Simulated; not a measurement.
**V_O in ZnO (P6_3mc), charge 0**

One charge state (0) of a vacancy in ZnO (P6_3mc), run in a cell of 72 host atoms with 1 O taken out.

Program: an electronic-structure code. Level of theory: plane-wave PAW DFT, r2SCAN; relaxation and single points of a defect supercell. Results are calculated unless marked as measured.

### Step 1. The structure

The cell holds 71 atoms: 36 Zn and 35 O. Cell: a = 9.996 Å, b = 9.996 Å, c = 10.737 Å, α = 90.0°, β = 90.0°, γ = 120.0°. It derives from ZnO (space group P6_3mc). Nearest the centre at fractional (0.556, 0.444, 0.440): Zn30 at 2.03 Å, Zn61 at 2.03 Å, Zn37 at 2.03 Å, Zn33 at 2.04 Å, O59 at 3.30 Å, O28 at 3.30 Å, O35 at 3.30 Å, O63 at 3.30 Å.

Known beforehand: the electronic dielectric constant, (5.30, 5.30, 5.34), and the static one, (10.07, 10.07, 10.93), from a response run on this crystal (DFPT, PBEsol) at that run's own cell.

The relaxed host is scaled by +3.0 % along all axes; the dielectric constants are those of the unstrained host.

The cell's shortest repeat is 10.0 Å.

### Step 2. Relaxation, r2SCAN

Each atom starts 0.05 Å or so off its site in a random direction: a symmetric start keeps its symmetry, and would miss off-centre moves and Jahn–Teller distortions. Forces are taken at one point at (¼, ¼, ¼).

The input, q0.relax/input.yaml:

```yaml
crystal:
  lattice:
    - [9.99582708, 0.0, 0.0]
    - [-4.99791354, 8.65664018, 0.0]
    - [0.0, 0.0, 10.73714951]
  atoms:
    - { symbol: Zn, position: [0.22222222, 0.11111111, 0.25020876] }
    - { symbol: Zn, position: [0.11111111, 0.22222222, 0.00020876] }
    - { symbol: O, position: [0.22222222, 0.11111111, 0.43994624] }
    - { symbol: O, position: [0.11111111, 0.22222222, 0.18994624] }
    - { symbol: Zn, position: [0.22222222, 0.11111111, 0.75020876] }
    - { symbol: Zn, position: [0.11111111, 0.22222222, 0.50020876] }
    - { symbol: O, position: [0.22222222, 0.11111111, 0.93994624] }
    - { symbol: O, position: [0.11111111, 0.22222222, 0.68994624] }
    - { symbol: Zn, position: [0.22222222, 0.44444444, 0.25020876] }
    - { symbol: Zn, position: [0.11111111, 0.55555556, 0.00020876] }
    - { symbol: O, position: [0.22222222, 0.44444444, 0.43994624] }
    - { symbol: O, position: [0.11111111, 0.55555556, 0.18994624] }
    - { symbol: Zn, position: [0.22222222, 0.44444444, 0.75020876] }
    - { symbol: Zn, position: [0.11111111, 0.55555556, 0.50020876] }
    - { symbol: O, position: [0.22222222, 0.44444444, 0.93994624] }
    - { symbol: O, position: [0.11111111, 0.55555556, 0.68994624] }
    - { symbol: Zn, position: [0.22222222, 0.77777778, 0.25020876] }
    - { symbol: Zn, position: [0.11111111, 0.88888889, 0.00020876] }
    - { symbol: O, position: [0.22222222, 0.77777778, 0.43994624] }
    - { symbol: O, position: [0.11111111, 0.88888889, 0.18994624] }
    - { symbol: Zn, position: [0.22222222, 0.77777778, 0.75020876] }
    - { symbol: Zn, position: [0.11111111, 0.88888889, 0.50020876] }
    - { symbol: O, position: [0.22222222, 0.77777778, 0.93994624] }
    - { symbol: O, position: [0.11111111, 0.88888889, 0.68994624] }
    - { symbol: Zn, position: [0.55555556, 0.11111111, 0.25020876] }
    - { symbol: Zn, position: [0.44444444, 0.22222222, 0.00020876] }
    - { symbol: O, position: [0.55555556, 0.11111111, 0.43994624] }
    - { symbol: O, position: [0.44444444, 0.22222222, 0.18994624] }
    - { symbol: Zn, position: [0.55555556, 0.11111111, 0.75020876] }
    - { symbol: Zn, position: [0.44444444, 0.22222222, 0.50020876] }
    - { symbol: O, position: [0.55555556, 0.11111111, 0.93994624] }
    - { symbol: O, position: [0.44444444, 0.22222222, 0.68994624] }
    - { symbol: Zn, position: [0.55555556, 0.44444444, 0.25020876] }
    - { symbol: Zn, position: [0.44444444, 0.55555556, 0.00020876] }
    - { symbol: O, position: [0.44444444, 0.55555556, 0.18994624] }
    - { symbol: Zn, position: [0.55555556, 0.44444444, 0.75020876] }
    - { symbol: Zn, position: [0.44444444, 0.55555556, 0.50020876] }
    - { symbol: O, position: [0.55555556, 0.44444444, 0.93994624] }
    - { symbol: O, position: [0.44444444, 0.55555556, 0.68994624] }
    - { symbol: Zn, position: [0.55555556, 0.77777778, 0.25020876] }
    - { symbol: Zn, position: [0.44444444, 0.88888889, 0.00020876] }
    - { symbol: O, position: [0.55555556, 0.77777778, 0.43994624] }
    - { symbol: O, position: [0.44444444, 0.88888889, 0.18994624] }
    - { symbol: Zn, position: [0.55555556, 0.77777778, 0.75020876] }
    - { symbol: Zn, position: [0.44444444, 0.88888889, 0.50020876] }
    - { symbol: O, position: [0.55555556, 0.77777778, 0.93994624] }
    - { symbol: O, position: [0.44444444, 0.88888889, 0.68994624] }
    - { symbol: Zn, position: [0.88888889, 0.11111111, 0.25020876] }
    - { symbol: Zn, position: [0.77777778, 0.22222222, 0.00020876] }
    - { symbol: O, position: [0.88888889, 0.11111111, 0.43994624] }
    - { symbol: O, position: [0.77777778, 0.22222222, 0.18994624] }
    - { symbol: Zn, position: [0.88888889, 0.11111111, 0.75020876] }
    - { symbol: Zn, position: [0.77777778, 0.22222222, 0.50020876] }
    - { symbol: O, position: [0.88888889, 0.11111111, 0.93994624] }
    - { symbol: O, position: [0.77777778, 0.22222222, 0.68994624] }
    - { symbol: Zn, position: [0.88888889, 0.44444444, 0.25020876] }
    - { symbol: Zn, position: [0.77777778, 0.55555556, 0.00020876] }
    - { symbol: O, position: [0.88888889, 0.44444444, 0.43994624] }
    - { symbol: O, position: [0.77777778, 0.55555556, 0.18994624] }
    - { symbol: Zn, position: [0.88888889, 0.44444444, 0.75020876] }
    - { symbol: Zn, position: [0.77777778, 0.55555556, 0.50020876] }
    - { symbol: O, position: [0.88888889, 0.44444444, 0.93994624] }
    - { symbol: O, position: [0.77777778, 0.55555556, 0.68994624] }
    - { symbol: Zn, position: [0.88888889, 0.77777778, 0.25020876] }
    - { symbol: Zn, position: [0.77777778, 0.88888889, 0.00020876] }
    - { symbol: O, position: [0.88888889, 0.77777778, 0.43994624] }
    - { symbol: O, position: [0.77777778, 0.88888889, 0.18994624] }
    - { symbol: Zn, position: [0.88888889, 0.77777778, 0.75020876] }
    - { symbol: Zn, position: [0.77777778, 0.88888889, 0.50020876] }
    - { symbol: O, position: [0.88888889, 0.77777778, 0.93994624] }
    - { symbol: O, position: [0.77777778, 0.88888889, 0.68994624] }
  host:
    repeats: [3, 3, 2]
    atoms:
      - { symbol: Zn, position: [0.66666667, 0.33333333, 0.50041752] }
      - { symbol: Zn, position: [0.33333333, 0.66666667, 0.00041752] }
      - { symbol: O, position: [0.66666667, 0.33333333, 0.87989248] }
      - { symbol: O, position: [0.33333333, 0.66666667, 0.37989248] }
basis:
  ecutwfc: 500
  xc_grid: 2
hamiltonian:
  xc: r2scan
  pseudopotentials: { kind: paw, paw: { folder: soft_1 } }
kpoints:
  mp_grid: { grid: [1, 1, 1], shift: [0.25, 0.25, 0.25] }
scf:
  occupations: { method: fixed }
  max_iter: 80
output:
  forces: true
  charged_corrections:
    epsilon: [5.3, 5.3, 5.34]
    static_epsilon: [10.07, 10.07, 10.93]
    defect_position: [0.555556, 0.444444, 0.439946]
relax:
  f_tol: 0.02
  max_steps: 80
  random_displacement: { amplitude: 0.05, seed: 8314 }
checkpoint:
  write: "../q0.relax.run"
  compress: false
  write_wavefunctions: true
  write_every: 100000
```

Started as:

```sh
dft run input.yaml --threads 4 --pin off --max-ram 15073MiB --backend cpu --events-out ev --progress --plain --runs-dir out
```

Numbers of over 12 decimals in the logs are rounded to 6 here.

The log of the run:

```text
[... repeated set-up lines and file paths are left out, and long positions are rounded to six places ...]
Engine: dft, aarch64-unknown-linux-gnu
Pseudopotentials: kind: paw
Pseudopotential: Zn, paw, valence charge 12, recommended cutoff 500 eV (meta_gga), soft_1/Zn.paw
Pseudopotential: O, paw, valence charge 6, recommended cutoff 500 eV (meta_gga), soft_1/O.paw
Functional definition: r2SCAN
  parameter k0 = 0.174
  parameter k1 = 0.065
  parameter a1 = 4.9479
  exchange = r2scan_x(k0 = k0, k1 = k1, a1 = a1)
  correlation = r2scan_c
Crystal: 71 atoms, lattice volume = 929.089 Å³
Basis set: ecut = 500 eV, 23607 PW (Γ), exchange–correlation on 150×150×160 points (8 copies of the dense FFT grid, shifted against one another)
Bands: 392, of which v1, the nominal top of the filled ones, is band 321 counted from 1 (320 counted from 0)
Symmetry: 1 space group operations
k-points: 1
Non-local potential: Zn, projectors of the file, l = 0: 2, l = 1: 2, l = 2: 3, l = 3: 1
Non-local potential: O, projectors of the file, l = 0: 2, l = 1: 2, l = 2: 1
PAW form: soft (Blöchl's): semilocal exchange-correlation on the pseudo side does not see the compensation charge
PAW frozen core: Zn, regenerated for the run's functional (the file was generated under x = pbe(κ = 0.804, μ = 0.219515), c = pbe(β = 0.066725))
PAW frozen core: O, regenerated for the run's functional (the file was generated under x = pbe(κ = 0.804, μ = 0.219515), c = pbe(β = 0.066725))
PAW one-centre angular grid: Zn, 590 points (default); XC on 160 Gauss nodes
PAW one-centre angular grid: O, 302 points (default); XC on 160 Gauss nodes
Initial density: superposition of atomic densities (chi_scale 0.1, normalization cell, long waves kept (reshape's long-wave potential 0.40 eV rms))
Initial wavefunctions: pseudopotential atomic-orbital guess
Functional: x = r2scan, c = r2scan; τ floored in thin density (d = 2e-4 eV/Å³)
SCF iter   1: F=—  HF=-139661.712122 eV  |F-HF|=—  |Δ(HF+E_count)|=         —  Δρ=1.19e-1  dr2=6.94e1  dr2_τ=9.43e-1  ethr=3.10e-3  ⟨swp⟩=4.0  Hψ=1428  notcnv=0  defer=67
preconditioner: auto → Resta (q_TF=auto, 2.565 Å⁻¹)  ε∞=5.8  [insulator: Δε(μ)=2.019 eV  Ē_g=14.103 eV  n_scr=242 (ndim 8)  ℏωp=30.9 eV  f_vac=0.004  ε∞_Penn≈5.8]
SCF iter   2: F=—  HF=-139644.569272 eV  |F-HF|=—  |Δ(HF+E_count)|=    1.71e1  Δρ=2.80e-2  dr2=6.97e0  dr2_τ=3.40e-1  ethr=3.10e-3  ⟨swp⟩=3.0  Hψ=723  notcnv=0  defer=68
SCF iter   3: F=—  HF=-139643.535584 eV  |F-HF|=—  |Δ(HF+E_count)|=    1.03e0  Δρ=2.01e-2  dr2=3.26e0  dr2_τ=6.97e-2  ethr=1.09e-3  ⟨swp⟩=2.0  Hψ=717  notcnv=0  defer=68
SCF iter   4: F=—  HF=-139643.572666 eV  |F-HF|=—  |Δ(HF+E_count)|=   3.71e-2  Δρ=7.90e-3  dr2=3.09e-1  dr2_τ=1.26e-2  ethr=5.08e-4  ⟨swp⟩=3.0  Hψ=617  notcnv=0  defer=69
SCF iter   5: F=—  HF=-139643.761347 eV  |F-HF|=—  |Δ(HF+E_count)|=   1.89e-1  Δρ=4.46e-3  dr2=1.73e-1  dr2_τ=1.38e-2  ethr=4.82e-5  ⟨swp⟩=2.0  Hψ=716  notcnv=0  defer=69
SCF iter   6: F=—  HF=-139643.714351 eV  |F-HF|=—  |Δ(HF+E_count)|=   4.70e-2  Δρ=1.36e-3  dr2=1.01e-2  dr2_τ=9.84e-5  ethr=2.70e-5  ⟨swp⟩=2.0  Hψ=646  notcnv=0  defer=69
SCF iter   7: F=—  HF=-139643.718742 eV  |F-HF|=—  |Δ(HF+E_count)|=   4.39e-3  Δρ=5.51e-4  dr2=1.94e-3  dr2_τ=9.18e-5  ethr=1.57e-6  ⟨swp⟩=2.0  Hψ=650  notcnv=0  defer=69
SCF iter   8: F=—  HF=-139643.719249 eV  |F-HF|=—  |Δ(HF+E_count)|=   5.06e-4  Δρ=2.85e-4  dr2=4.67e-4  dr2_τ=1.87e-5  ethr=3.03e-7  ⟨swp⟩=2.0  Hψ=642  notcnv=0  defer=67
SCF iter   9: F=—  HF=-139643.719074 eV  |F-HF|=—  |Δ(HF+E_count)|=   1.74e-4  Δρ=5.74e-5  dr2=2.52e-5  dr2_τ=7.77e-7  ethr=7.27e-8  ⟨swp⟩=2.0  Hψ=613  notcnv=0  defer=67
SCF iter  10: F=-139643.719078 eV  HF=-139643.719085 eV  |F-HF|=6.95e-6  |Δ(HF+E_count)|=   1.05e-5  Δρ=3.46e-5  dr2=8.14e-6  dr2_τ=8.48e-7  ethr=1.56e-9  ⟨swp⟩=4.0  Hψ=1324  notcnv=0
SCF 1 converged in 10 iterations: F = -139643.719078 eV  dr2 = 8.14e-6
  greatest PAW one-centre occupation: 0.987 electrons in one spin orbital (limit 2), on the Zn atom at site 29 (counted from 0), in its partial waves of l = 2
relax step   1: F+E_penalty+E_count = -139643.71907779 eV  Δ(F+E_penalty+E_count) = +0.000e0 eV  max|allowed force component| = 7.547e-1 eV/Å  Δτ_max = 0.0000 Å  (10 SCF iters, dr2 threshold 1.00e-5 eV, accepted)
[... the SCF cycles and remarks between the steps are left out from here to the last step ...]
relax step   2: F+E_penalty+E_count = -139644.13585710 eV  Δ(F+E_penalty+E_count) = -4.168e-1 eV  max|allowed force component| = 4.585e-1 eV/Å  Δτ_max = 0.0390 Å  (7 SCF iters, dr2 threshold 3.56e-5 eV, accepted)
relax step   3: F+E_penalty+E_count = -139644.45740563 eV  Δ(F+E_penalty+E_count) = -3.215e-1 eV  max|allowed force component| = 2.656e-2 eV/Å  Δτ_max = 0.0749 Å  (7 SCF iters, dr2 threshold 1.31e-5 eV, accepted)
SCF iter   1: F=—  HF=-139644.455961 eV  |F-HF|=—  |Δ(HF+E_count)|=         —  Δρ=4.96e-4  dr2=1.15e-3  dr2_τ=7.29e-3  ethr=2.63e-6  ⟨swp⟩=5.0  Hψ=891  notcnv=0  defer=69
SCF iter   2: F=—  HF=-139644.457422 eV  |F-HF|=—  |Δ(HF+E_count)|=   1.46e-3  Δρ=2.58e-4  dr2=2.54e-4  dr2_τ=9.40e-6  ethr=1.79e-7  ⟨swp⟩=2.0  Hψ=751  notcnv=0  defer=69
SCF iter   3: F=—  HF=-139644.457419 eV  |F-HF|=—  |Δ(HF+E_count)|=   2.57e-6  Δρ=8.47e-5  dr2=4.62e-5  dr2_τ=4.58e-6  ethr=3.95e-8  ⟨swp⟩=2.0  Hψ=613  notcnv=0  defer=65
SCF iter   4: F=—  HF=-139644.458134 eV  |F-HF|=—  |Δ(HF+E_count)|=   7.15e-4  Δρ=2.59e-5  dr2=4.91e-6  dr2_τ=4.43e-7  ethr=7.20e-9  ⟨swp⟩=2.0  Hψ=648  notcnv=0  defer=65
SCF iter   5: F=—  HF=-139644.458135 eV  |F-HF|=—  |Δ(HF+E_count)|=   1.06e-6  Δρ=9.71e-6  dr2=1.14e-6  dr2_τ=3.45e-8  ethr=7.65e-10  ⟨swp⟩=2.0  Hψ=613  notcnv=0  defer=65
SCF iter   6: F=—  HF=-139644.458135 eV  |F-HF|=—  |Δ(HF+E_count)|=   1.35e-7  Δρ=7.26e-6  dr2=4.38e-7  dr2_τ=2.23e-8  ethr=1.78e-10  ⟨swp⟩=2.0  Hψ=648  notcnv=0  defer=65
SCF iter   7: F=-139644.458135 eV  HF=-139644.458135 eV  |F-HF|=1.34e-9  |Δ(HF+E_count)|=   1.08e-7  Δρ=1.52e-6  dr2=1.74e-8  dr2_τ=7.26e-10  ethr=1.56e-11  ⟨swp⟩=2.0  Hψ=1330  notcnv=0
SCF 4 converged in 7 iterations: F = -139644.458135 eV  dr2 = 1.74e-8
relax step   4: F+E_penalty+E_count = -139644.45813527 eV  Δ(F+E_penalty+E_count) = -7.296e-4 eV  max|allowed force component| = 9.344e-3 eV/Å  Δτ_max = 0.0048 Å  (7 SCF iters, accepted)
NSCF: frozen V_eff on 1 k-points
the band table was solved once a step of the walk had ended and its energy, with any forces and stress, was formed, with the checks that follow a solve (1513 applications of the Hamiltonian). They found nothing against the state; [...]
iter 1 solved again at ethr=2.72e-12 eV; its pass at ethr=3.10e-3 eV (dr2=1.75e-8 eV) is discarded
SCF iter   1: F=—  HF=-139644.458135 eV  |F-HF|=—  |Δ(HF+E_count)|=         —  Δρ=1.52e-6  dr2=1.73e-8  dr2_τ=7.25e-10  ethr=2.72e-12  ⟨swp⟩=3.0  Hψ=1409  notcnv=0
SCF iter   2: F=-139644.458135 eV  HF=-139644.458135 eV  |F-HF|=1.16e-10  |Δ(HF+E_count)|=   4.07e-9  Δρ=8.56e-7  dr2=7.57e-9  dr2_τ=2.02e-10  ethr=2.70e-12  ⟨swp⟩=2.0  Hψ=717  notcnv=0
SCF 5 converged in 2 iterations: F = -139644.458135 eV  dr2 = 7.57e-9
NSCF: frozen V_eff on 1 k-points
the band table was solved once a step of the walk had ended and its energy, with any forces and stress, was formed, with the checks that follow a solve (1098 applications of the Hamiltonian). They found nothing against the state; [...]
SCF converged after 2 iterations
Free energy (F): -139644.458135 eV
Harris-Foulkes:  -139644.458135 eV  (|F-HF|=1.16e-10)
Internal energy: -139644.458135 eV  (E = F + TS)
E sigma→0 (E₀):  -139644.458135 eV
Fermi energy:    6.363254 eV
--- Per-component energies (eV) ---
  E_band       = 163.528785
  E_kinetic    = 11062.645792
  E_local      = -82382.523059  (includes V_loc(G=0)·N_el)
  E_nonlocal   = 31741.981512
  E_hartree    = 31077.433960
  E_xc         = -4937.959803
  E_vxc        = -5335.481939  (∫ρ·V_xc dr)
  E_paw        = -74822.559839  (= ΣΔE_a)
  E_vpaw       = -17394.177451  (= ΣTr[D̂ρ^β])
  E_aug_tail   = 0.013051  (compensation charges beyond the density's cutoff)
  E_vtau       = 316.204242  (kinetic-family band-sum trace: ∫τ·v_τ [+ j·A + Jᵃ·Aᵃ] dr)
  E_ewald      = -51375.797602
  E_core_change = -7.692147  (= ΣΔE_core)
  E_smearing   = -0.000000  (= −TS)
  E_closure    = 0.000000  (closes the sum)
  Σ components = -139644.458135   (vs F -139644.458135, Δ=0.00e0)
--- Forces (eV/Å), atoms counted from 1 ---
  atom   1  Zn    -0.00484521    -0.00369484     0.00346977
  atom   2  Zn    -0.00069051    -0.00010802     0.00121093
  [... 25 atoms left out ...]
  atom  28  O      0.00474318    -0.00348799    -0.00882739
  [... 1 atom left out ...]
  atom  30  Zn     0.00076609     0.00852436    -0.00188301
  [... 1 atom left out ...]
  atom  32  O     -0.00272768     0.00035178     0.00280069
  atom  33  Zn    -0.00140000     0.00216914     0.00552181
  [... 1 atom left out ...]
  atom  35  O     -0.00391394     0.00120257    -0.00450773
  [... 1 atom left out ...]
  atom  37  Zn    -0.00274464    -0.00140805    -0.00404977
  [... 1 atom left out ...]
  atom  39  O     -0.00005596    -0.00126786     0.00861835
  [... 19 atoms left out ...]
  atom  59  O      0.00664487     0.00410541    -0.00036737
  [... 1 atom left out ...]
  atom  61  Zn     0.00721878     0.00140676    -0.00052349
  [... 1 atom left out ...]
  atom  63  O     -0.00106674     0.00155434     0.00497458
  [... 8 atoms left out ...]
  max |Σ_I F_I| component: 3.68e-2 eV/Å
--- Band table (eV) ---
  k-point 0: bands = ["-12.7508", "-12.6550", "-12.6414", "-12.6066", [... 384 left out ...] "15.8158", "15.9065", "15.9950", "16.0453"]
--- Relaxed structure (4 steps of the walk, 4 accepted, 0 SCFs on fresh bases) ---
  F+E_penalty+E_count = -139644.45813527 eV   max|allowed force component| = 9.344e-3 eV/Å
  atoms:
    - { symbol: Zn, position: [0.222865, 0.112014, 0.249927] }
    - { symbol: Zn, position: [0.111084, 0.222970, -0.000685] }
    [... 25 atoms left out ...]
    - { symbol: O, position: [0.445614, 0.224844, 0.190463] }
    [... 1 atom left out ...]
    - { symbol: Zn, position: [0.447556, 0.228826, 0.497964] }
    [... 1 atom left out ...]
    - { symbol: O, position: [0.444716, 0.223199, 0.687778] }
    - { symbol: Zn, position: [0.555648, 0.445110, 0.256909] }
    [... 1 atom left out ...]
    - { symbol: O, position: [0.445514, 0.555295, 0.190032] }
    [... 1 atom left out ...]
    - { symbol: Zn, position: [0.448965, 0.551754, 0.496851] }
    [... 1 atom left out ...]
    - { symbol: O, position: [0.444677, 0.555722, 0.687415] }
    [... 19 atoms left out ...]
    - { symbol: O, position: [0.775841, 0.554956, 0.190485] }
    [... 1 atom left out ...]
    - { symbol: Zn, position: [0.769975, 0.552259, 0.497489] }
    [... 1 atom left out ...]
    - { symbol: O, position: [0.777216, 0.555787, 0.687674] }
    [... 8 atoms left out ...]
```

Wall time 2.6 min (4 threads of Arm Neoverse V2, shared host); peak memory 3 GiB.

Step by step:

```tsv
step	energy less that of the first step (eV)	largest force component (eV/Å)
1	0.0000	0.7547
2	-0.4168	0.4585
3	-0.7383	0.0266
4	-0.7391	0.0093
```

The atoms that moved most (Å, from the sites as typed, ahead of the random displacement, the mean shift of all atoms taken out):

```tsv
atom	dx	dy	dz	length
Zn37	0.066	-0.037	-0.029	0.081
Zn33	0.000	0.002	0.079	0.079
Zn61	-0.059	-0.033	-0.022	0.071
Zn30	0.000	0.053	-0.017	0.056
O28	0.001	0.019	0.013	0.022
O59	-0.014	-0.009	0.013	0.021
O39	0.004	-0.003	-0.020	0.021
O11	0.016	0.007	0.006	0.019
```

The largest force component ends at 0.0093 eV/Å, within the tolerance of 0.02 eV/Å. The energy fell by 0.74 eV, counted from the randomly displaced start.

The atoms nearest to the centre after the run:

```tsv
atom	distance (Å)
Zn37	1.950
Zn61	1.956
Zn33	1.965
Zn30	1.968
O32	3.279
O63	3.280
O39	3.280
O28	3.285
O59	3.288
O35	3.295
O27	3.314
O58	3.315
Zn36	3.317
O3	3.318
O11	3.318
O42	3.322
```

[end of part 1 of 2]

[Logs are printed without paths, hosts, clocks, repeated set-up lines and the standing remarks that a program may print on its own settings, such as how far it seeks lower states.]

[Hosts, paths, dates, database ids (printed as entryN), source tags and the programs' standing remarks are cut or masked in the printed files.]

[A defect's name tells the site on which it was built; relaxed atoms can leave that site.]

[For some hosts the program warned that the k-mesh of the response run may be too coarse for force constants and the static dielectric constant; such warnings are not shown here.]
